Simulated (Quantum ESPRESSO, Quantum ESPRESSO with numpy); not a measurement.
# Carriers in TiO2 (Rutile)

Wanted: the gap, valleys, effective masses and constant-relaxation-time transport of TiO2 (Rutile).

Program: Quantum ESPRESSO 7.5. Level of theory: DFT PBEsol, scalar-relativistic, plane waves, PseudoDojo norm-conserving pseudopotentials. Results are calculated unless marked as measured.

Experimental background.

For TiO2, rutile (literature value, 1.6 K), “Shallow Valence Band of Rutile GeO2 and P-type Doping” (2020, arxiv:2011.08928) quotes earlier work: band gap (direct gap, E perpendicular to c) 3.03 eV [Literature value quoted in a comparison table; low-temperature optical edge, probably …].

Most raw output is cut from this account.

### Step 1. The starting structure

Symmetry: P4_2/mnm, No. 136, tetragonal system. The conventional cell has a = 4.592 Å, b = 4.592 Å, c = 2.957 Å, α = 90.00°, β = 90.00°, γ = 90.00°. Nearest to Ti lie 6 O at 1.95 to 1.98 Å. O has 3 Ti at 1.95 to 1.98 Å nearest. Farther neighbours and most contacts between anions are not listed.

### Step 2. A first look on a coarse mesh

A cheap first run: it tells metal from semiconductor and sets the mesh and the occupations of what follows.

Contents of probe.in:

```
 &control
    calculation='scf',
    prefix='x',
    outdir='./tmp',
    pseudo_dir='./pseudo',
    tprnfor=.true.,
    tstress=.true.,
    verbosity='high',
 /
 &system
    ibrav=0,
    nat=6,
    ntyp=2,
    ecutwfc=84.0,
    occupations='smearing',
    smearing='gaussian',
    degauss=0.01,
 /
 &electrons
    conv_thr=1.0d-07,
    mixing_beta=0.7,
    electron_maxstep=100,
 /
ATOMIC_SPECIES
 Ti     47.8670  Ti.upf
 O      15.9990  O.upf
CELL_PARAMETERS angstrom
     4.592200000    0.000000000    0.000000000
     0.000000000    4.592200000    0.000000000
     0.000000000    0.000000000    2.957400000
ATOMIC_POSITIONS crystal
 Ti     0.000000000   0.000000000   0.000000000
 Ti     0.500000000   0.500000000   0.500000000
 O      0.304960000   0.304960000   0.000000000
 O      0.195040000   0.804960000   0.500000000
 O      0.695040000   0.695040000   0.000000000
 O      0.804960000   0.195040000   0.500000000
K_POINTS automatic
 4 4 6 0 0 0
```

On the command line:

```sh
> OMP_NUM_THREADS=1 mpirun -n 4 pw.x -nk 4 -in probe.in > probe.out
```

Elapsed: 23 s, on 4 MPI ranks of Arm Neoverse V2, shared host; peak memory 0.1 GiB.

A gap read on the k-mesh alone can miss the band edges.

This step gave:

- free energy: -5031.5143 eV
- energy per atom: -838.5857 eV
- volume per atom: 10.39 Å³
- pressure: -2.268 GPa
- gap on the ground-state mesh: 1.881 eV

The cell starts stretched (-2.3 GPa), and the mesh shows a gap of 1.88 eV.

### Step 3. Ground state

The self-consistent density of the unstrained cell, on which its band runs build.

scf.in, as its differences from probe.in of step 2:

```diff
@@ -7,3 +7,2 @@
     tstress=.true.,
-    verbosity='high',
  /
@@ -14,8 +13,7 @@
     ecutwfc=84.0,
-    occupations='smearing',
-    smearing='gaussian',
-    degauss=0.01,
+    occupations='fixed',
+    nbnd=26,
  /
  &electrons
-    conv_thr=1.0d-07,
+    conv_thr=1.0d-12,
     mixing_beta=0.7,
@@ -38,2 +36,2 @@
 K_POINTS automatic
- 4 4 6 0 0 0
+ 6 6 10 0 0 0
```

On the command line:

```sh
> OMP_NUM_THREADS=1 mpirun -n 4 pw.x -nk 4 -in scf.in > scf.out
```

It took 97 s on 4 MPI ranks; peak memory 0.12 GiB; 6.5 min of CPU time.

Numbers from this step:

```yaml
free_energy: -5031.5153 eV
energy_per_atom: -838.5859 eV
pressure: -2.269 GPa
gap_on_the_ground_state_mesh: 1.882 eV
```

At this level the gap is 1.88 eV on the k-mesh of the self-consistent run, which can miss the band edges.

### Step 4. Band mesh and path

A mesh of 12×12×16 points at fixed density shows where the extrema lie and feeds the interpolation.

nscf.in, as its differences from scf.in of step 3:

```diff
@@ -1,3 +1,4 @@
  &control
-    calculation='scf',
+  verbosity = 'high'
+    calculation='nscf',
     prefix='x',
@@ -5,6 +6,5 @@
     pseudo_dir='./pseudo',
-    tprnfor=.true.,
-    tstress=.true.,
  /
  &system
+  nbnd = 36
     ibrav=0,
@@ -14,5 +14,6 @@
     occupations='fixed',
-    nbnd=26,
  /
  &electrons
+  diago_full_acc = .true.
+  diago_thr_init = 1.0d-9
     conv_thr=1.0d-12,
@@ -36,2 +37,2 @@
 K_POINTS automatic
- 6 6 10 0 0 0
+ 12 12 16 0 0 0
```

On the command line:

```sh
> OMP_NUM_THREADS=1 mpirun -n 4 pw.x -nk 4 -in nscf.in > nscf.out
```

Elapsed: 98 s, on 4 MPI ranks; peak memory 0.08 GiB.

Numbers from this step:

| Quantity | Value |
| --- | --- |
| gap on the band mesh | 1.882 eV |

### Step 5. Curvature at the band edges

Central differences along 13 directions give the curvature at each extremum. Two step lengths are used, which the caption names.

bands.in, as its differences from nscf.in of step 4:

```diff
@@ -2,3 +2,3 @@
   verbosity = 'high'
-    calculation='nscf',
+    calculation='bands',
     prefix='x',
@@ -36,3 +36,12 @@
  O      0.804960000   0.195040000   0.500000000
-K_POINTS automatic
- 12 12 16 0 0 0
+K_POINTS crystal
+ 212
+   0.000000000  0.000000000  0.000000000 1
+   0.005846971  0.000000000  0.000000000 1
+   0.000000000  0.005846971  0.000000000 1
+   0.000000000  0.000000000  0.003765479 1
+   0.004134433  0.004134433  0.000000000 1
+   0.004134433 -0.004134433  0.000000000 1
+   0.004134433  0.000000000  0.002662595 1
+   0.004134433  0.000000000 -0.002662595 1
+      [... 204 more points cut here ...]
```

On the command line:

```sh
> OMP_NUM_THREADS=1 mpirun -n 4 pw.x -nk 4 -in bands.in > bands.out
```

Run time: 77 s. Hardware: 4 MPI ranks; peak memory 0.08 GiB.

Numbers from this step:

```yaml
gap: 1.882 eV
least_direct_gap_at_the_extrema: 1.882 eV
```

Principal masses from central differences at 0.008 and 0.03 1/Å; none where several bands meet, where no mass tensor could be fitted or where the gap at the point is too small for a parabola; 0.04 and 0.08 1/Å away from Γ, extrapolated to zero step, since the plane-wave count jumps with k. Band extrema:

```csv
band,point,k1,k2,k3,valleys in the zone,degeneracy,E - E_VBM (eV),direct gap there (eV),m1 (m_e),m2 (m_e),m3 (m_e),DOS mass of one valley (m_e),conductivity mass (m_e),non-parabolicity (1/eV)
conduction,Γ,0,0,0,1,1,1.882,1.882,0.554,1.14,1.14,0.899,0.844,-
conduction,R,0,-0.5,-0.5,2,2,1.911,2.958,-,-,-,-,-,-
conduction,M,-0.5,-0.5,0,1,2,1.923,2.997,-,-,-,-,-,-
valence,Γ,0,0,0,1,1,0,1.882,2.45,2.45,4.16,2.92,2.84,-
```

Cartesian directions of the cell. Directional masses, by row:

| band | point | branch from the edge | offset from the edge (eV) | m along 100 (m_e) | m along 010 (m_e) | m along 001 (m_e) | m along 110 (m_e) | m along 101 (m_e) | m along 011 (m_e) | m along 111 (m_e) |
| --- | --- | --- | --- | --- | --- | --- | --- | --- | --- | --- |
| conduction | Γ | 1 | 0 | 1.13 | 1.13 | 0.555 | 1.16 | 0.745 | 0.745 | 0.846 |
| conduction | R | 1 | 0 | 1.54 | 0.569 | 1 | 1.71 | 1.22 | 2.38 | 2.67 |
| conduction | R | 2 | 0 | 1.54 | 0.569 | 1 | 0.549 | 1.22 | 0.428 | 0.528 |
| conduction | M | 1 | 0 | 0.828 | 0.828 | 0.756 | 14.9 | 0.79 | 0.79 | 2.06 |
| conduction | M | 2 | 0 | 0.828 | 0.828 | 0.756 | 0.426 | 0.79 | 0.79 | 0.498 |
| valence | Γ | 1 | 0 | 2.44 | 2.44 | 4.19 | 2.47 | 3.07 | 3.07 | 2.84 |

Band alignment, in eV, zero at the valence-band maximum:

```
              energy (eV)
conduction Γ         1.88
conduction R         1.91
conduction R         1.91
conduction M         1.92
conduction M         1.92
   valence Γ         0.00
```

The refined gap is 1.882 eV, within a few meV of the value on the ground-state mesh.

### Step 6. Boltzmann transport at constant relaxation time

Boltzmann transport with one relaxation time: doping only moves the chemical potential, and τ drops out of the Seebeck and Hall coefficients.

This step: DFT PBEsol, scalar-relativistic, plane waves, PseudoDojo norm-conserving pseudopotentials (Quantum ESPRESSO with numpy post-processing).

Numbers from this step:

```
hole density-of-states mass at 300 K     : 2.47 m_e, all valleys
electron density-of-states mass at 300 K : 2.8 m_e, all valleys; rough where light
gap used                                 : 1.882 eV
```

Rigid bands, constant relaxation time; rows that the mesh does not resolve are left out; y agrees with x. Transport, by row, the first 40 of 48 rows:

```csv
T (K),"doping (cm^-3, + holes)",mu - E_VBM (eV),S x (uV/K),S z (uV/K),sigma/tau x (1/(Ω m s)),sigma/tau z (1/(Ω m s)),kappa_e/tau x (W/(m K s)),kappa_e/tau z (W/(m K s)),S² sigma/tau x (W/(m K² s)),S² sigma/tau z (W/(m K² s)),"R_H, B along z (cm³/C)",Lorenz number (1e-8 V²/K²),conductivity mass (m_e),minority/majority carriers,mean S with tau ~ 1/DOS (uV/K)
300,-1.00e21,1.958,-159,-154.3,2.67e19,2.79e19,1.49e14,1.61e14,6.76e11,6.64e11,-0.00178,1.89,1.04,1.20e-34,-100.8
300,-3.00e20,1.913,-249.7,-240.3,8.13e18,8.79e18,4.63e13,5.18e13,5.07e11,5.08e11,-0.00763,1.92,1.01,2.30e-33,-142.3
300,-1.00e20,1.88,-337.6,-324.5,2.71e18,3.00e18,1.60e13,1.85e13,3.09e11,3.16e11,-0.0254,2,1,2.50e-32,-197.1
300,-3.00e19,1.847,-437.9,-422.6,8.11e17,9.11e17,4.91e12,5.77e12,1.55e11,1.63e11,-0.0884,2.05,1,3.00e-31,-280.9
300,-1.00e19,1.818,-531.4,-515.3,2.70e17,3.05e17,1.65e12,1.95e12,7.62e10,8.10e10,-0.269,2.07,1,2.80e-30,-369.1
300,-3.00e18,1.787,-634.7,-618.3,8.09e16,9.16e16,4.97e11,5.89e11,3.26e10,3.50e10,-0.901,2.08,1,3.10e-29,-470.4
300,-1.00e18,1.758,-729.2,-712.7,2.70e16,3.05e16,1.66e11,1.97e11,1.43e10,1.55e10,-2.71,2.09,1,2.80e-28,-564.4
300,-1.00e17,1.699,-927.6,-911.1,2.70e15,3.06e15,1.66e10,1.97e10,2.32e9,2.54e9,-27.1,2.09,1,2.80e-26,-762.5
300,1.00e17,0.1778,799,805.9,1.48e15,9.59e14,7.81e9,5.34e9,9.44e8,6.23e8,62,1.78,2.16,2.80e-26,767.3
300,1.00e18,0.1182,600.6,607.5,1.48e16,9.59e15,7.81e10,5.34e10,5.34e9,3.54e9,6.2,1.78,2.16,2.80e-28,569
300,3.00e18,0.0896,506,512.9,4.44e16,2.88e16,2.35e11,1.60e11,1.14e10,7.58e9,2.07,1.79,2.16,3.10e-29,474.5
300,1.00e19,0.0577,402.6,409.5,1.48e17,9.62e16,7.87e11,5.38e11,2.40e10,1.61e10,0.62,1.79,2.15,2.70e-30,371.3
300,3.00e19,0.0272,308.8,315.9,4.46e17,2.91e17,2.40e12,1.64e12,4.26e10,2.90e10,0.207,1.81,2.14,2.70e-31,278.3
300,1.00e20,-0.0114,208.8,215.9,1.50e18,9.88e17,8.38e12,5.75e12,6.54e10,4.61e10,0.062,1.88,2.12,1.90e-32,180.2
300,3.00e20,-0.0609,126.2,132.8,4.54e18,3.09e18,2.76e13,1.92e13,7.23e10,5.46e10,0.0207,2.04,2.08,9.10e-34,101.4
300,1.00e21,-0.1607,61,64.2,1.51e19,1.10e19,1.03e14,7.45e13,5.60e10,4.53e10,0.00611,2.27,2.06,5.70e-36,42.5
600,-1.00e21,1.917,-229.1,-229.6,2.39e19,2.50e19,2.27e14,2.49e14,1.26e12,1.32e12,-0.0014,1.61,1.16,2.00e-17,-170.7
600,-3.00e20,1.845,-329.3,-328.1,7.32e18,7.70e18,6.83e13,7.60e13,7.94e11,8.29e11,-0.00524,1.59,1.13,2.60e-16,-253.7
600,-1.00e20,1.786,-422.8,-420.9,2.45e18,2.59e18,2.28e13,2.55e13,4.39e11,4.59e11,-0.0163,1.58,1.13,2.50e-15,-339.7
600,-3.00e19,1.722,-526.1,-523.9,7.38e17,7.79e17,6.86e12,7.68e12,2.04e11,2.14e11,-0.0552,1.58,1.12,2.80e-14,-439.9
600,-1.00e19,1.665,-620.6,-618.4,2.46e17,2.60e17,2.29e12,2.56e12,9.48e10,9.94e10,-0.166,1.58,1.12,2.60e-13,-533.5
600,-3.00e18,1.603,-724.3,-722.1,7.38e16,7.80e16,6.86e11,7.69e11,3.87e10,4.07e10,-0.555,1.58,1.12,2.90e-12,-636.9
600,-1.00e18,1.546,-819,-816.7,2.46e16,2.60e16,2.29e11,2.57e11,1.65e10,1.73e10,-1.67,1.58,1.12,2.60e-11,-731.5
600,-1.00e17,1.427,-1017,-1015,2.46e15,2.60e15,2.29e10,2.57e10,2.55e9,2.68e9,-16.7,1.58,1.12,2.60e-9,-929.9
600,1.00e17,0.4047,880.1,888.1,1.50e15,1.03e15,1.59e10,1.14e10,1.16e9,8.15e8,61.6,1.79,2.1,2.60e-9,844.8
600,1.00e18,0.2856,681.7,689.7,1.50e16,1.03e16,1.59e11,1.14e11,6.96e9,4.92e9,6.16,1.79,2.1,2.60e-11,646.4
600,3.00e18,0.2287,587.1,595.1,4.49e16,3.10e16,4.78e11,3.42e11,1.55e10,1.10e10,2.05,1.79,2.1,2.90e-12,551.8
600,1.00e19,0.1658,483.5,491.5,1.50e17,1.04e17,1.59e12,1.14e12,3.50e10,2.50e10,0.616,1.79,2.1,2.50e-13,448.2
600,3.00e19,0.1074,389.3,397.2,4.50e17,3.11e17,4.81e12,3.44e12,6.81e10,4.91e10,0.205,1.8,2.1,2.70e-14,354.2
600,1.00e20,0.0396,287.2,294.9,1.50e18,1.04e18,1.63e13,1.17e13,1.24e11,9.08e10,0.0615,1.83,2.09,2.20e-15,252.7
600,3.00e20,-0.033,197.6,204.6,4.50e18,3.18e18,5.09e13,3.68e13,1.76e11,1.33e11,0.0205,1.9,2.08,1.80e-16,164.3
600,1.00e21,-0.1487,111.7,116.5,1.48e19,1.09e19,1.84e14,1.37e14,1.85e11,1.48e11,0.00604,2.08,2.08,5.80e-18,80.3
900,-1.00e21,1.858,-269.4,-270.7,2.14e19,2.26e19,2.70e14,2.83e14,1.55e12,1.65e12,-0.00121,1.4,1.29,1.80e-11,-222.6
900,-3.00e20,1.758,-371.6,-372.4,6.54e18,6.90e18,8.10e13,8.57e13,9.03e11,9.56e11,-0.00432,1.38,1.27,2.10e-10,-317.8
900,-1.00e20,1.67,-465.8,-466.4,2.19e18,2.31e18,2.70e13,2.87e13,4.75e11,5.03e11,-0.0132,1.37,1.26,2.00e-9,-409.4
900,-3.00e19,1.576,-569.4,-569.9,6.59e17,6.95e17,8.11e12,8.61e12,2.14e11,2.26e11,-0.0444,1.37,1.26,2.20e-8,-512.1
900,-1.00e19,1.491,-664,-664.6,2.20e17,2.32e17,2.70e12,2.87e12,9.68e10,1.02e11,-0.133,1.37,1.26,2.00e-7,-606.4
900,-3.00e18,1.397,-767.7,-768.3,6.59e16,6.95e16,8.12e11,8.62e11,3.88e10,4.10e10,-0.445,1.37,1.26,2.20e-6,-710
900,-1.00e18,1.312,-862.4,-862.9,2.20e16,2.32e16,2.72e11,2.88e11,1.63e10,1.73e10,-1.34,1.38,1.26,2.00e-5,-804.5
900,-1.00e17,1.134,-1057,-1059,2.20e15,2.32e15,4.42e10,4.11e10,2.46e9,2.61e9,-13.2,2.14,1.26,0.002,-988.8
```

Mean of the diagonal. Seebeck coefficient against p-type doping:

```
p-type doping (cm^-3)  300 K (μV/K)  600 K (μV/K)  900 K (μV/K)
               1.0e17           801           883           925
               1.0e18           603           684           735
               3.0e18           508           590           641
               1.0e19           405           486           537
               3.0e19           311           392           443
               1.0e20           211           290           340
               3.0e20           128           200           249
               1.0e21          62.1           113           157
```

The density of states has structure finer than the step of the table below, so its rows give means over 0.2 eV, whole bins alone (the curve runs from -1.5 to 3.38 eV). Peaks (eV: height): 2.60: 8.61, 3.06: 9.36, 3.24: 16.0.

Density of states against energy, zero at the valence-band maximum; means over each step:

```
energy (eV)  density of states (states/eV/cell)
       -1.4                                5.06
       -1.2                                4.62
       -1.0                                5.20
       -0.8                                4.47
       -0.6                                1.88
       -0.4                                1.02
       -0.2                               0.592
        0.0                               0.156
        0.2                                   0
        0.4                                   0
        0.6                                   0
        0.8                                   0
        1.0                                   0
        1.2                                   0
        1.4                                   0
        1.6                                   0
        1.8                             0.00440
        2.0                                2.17
        2.2                                4.20
        2.4                                4.42
        2.6                                7.49
        2.8                                6.68
        3.0                                7.21
        3.2                                9.94
```

Settings: bands on 12×12×16 points, 1626 star functions (5 a point), sums on 63×63×105; no shift of the gap.

The thermal density-of-states mass of electrons, 2.8 mₑ, differs from 0.90 mₑ from the curvature and the valley count: further valleys within a few kT add their states.

### Step 7. What came out

```json
{
  "gap": "1.882 eV, direct",
  "valence-band maximum": "Γ",
  "conduction-band minimum": "Γ",
  "electron masses (mₑ)": "0.554, 1.14, 1.14",
  "hole masses (mₑ)": "2.45, 2.45, 4.16",
  "Seebeck coefficient at 300 K, n-type 1e19 cm⁻³ (x, y, z)": "-531, -531, -515 µV/K",
  "Seebeck coefficient at 300 K, p-type 1e19 cm⁻³ (x, y, z)": "403, 403, 410 µV/K"
}
```

**Reading.** TiO2 (Rutile) has a direct gap of 1.88 eV at this level, from Γ to Γ, with conductivity masses of 0.84 mₑ (from the curvature) for electrons and 2.8 mₑ for holes. The conduction valley is anisotropic: its heaviest mass is 2.1 times its lightest. A second conduction valley lies only 0.029 eV higher, about kT at 300 K or less and within the error of the functional, so it shares the electrons and the place of the minimum is not settled. At 1e20 cm⁻³ and 300 K the power factor over τ is larger for electrons, by a factor of 5.3; equal relaxation times are assumed, which favours heavy bands. Between 1e17 and 1e18 cm⁻³ the Seebeck coefficient of holes falls by 198 µV/K, the (k/e) ln 10 = 198 µV/K a decade of a non-degenerate gas. Semilocal functionals usually give gaps that are too small, and light masses that are too light along with them.

Comparison with the measured values:

```
                  quantity  measured  PBEsol PseudoDojo norm-conserving, Quantum ESPRESSO
band gap (direct gap) (eV)      3.03                                      1.88 (-1.15 eV)
```

Measured values from arxiv:2011.08928 (2020).

How well it matches: The band gap is off by -1.15 eV: a clear miss. Local and semilocal functionals usually give gaps below the measured ones. An optical gap can lie under the band gap by the exciton's binding. Zero-point and thermal motion shift the measured gap.

[Launcher and loader lines and one remark on files are left out of these logs.]

[Logs are printed without paths, hosts, clocks, repeated set-up lines and the standing remarks that a program may print on its own settings, such as how far it seeks lower states.]

[Hosts, paths, dates, database ids (printed as entryN), source tags and the programs' standing remarks are cut or masked in the printed files.]
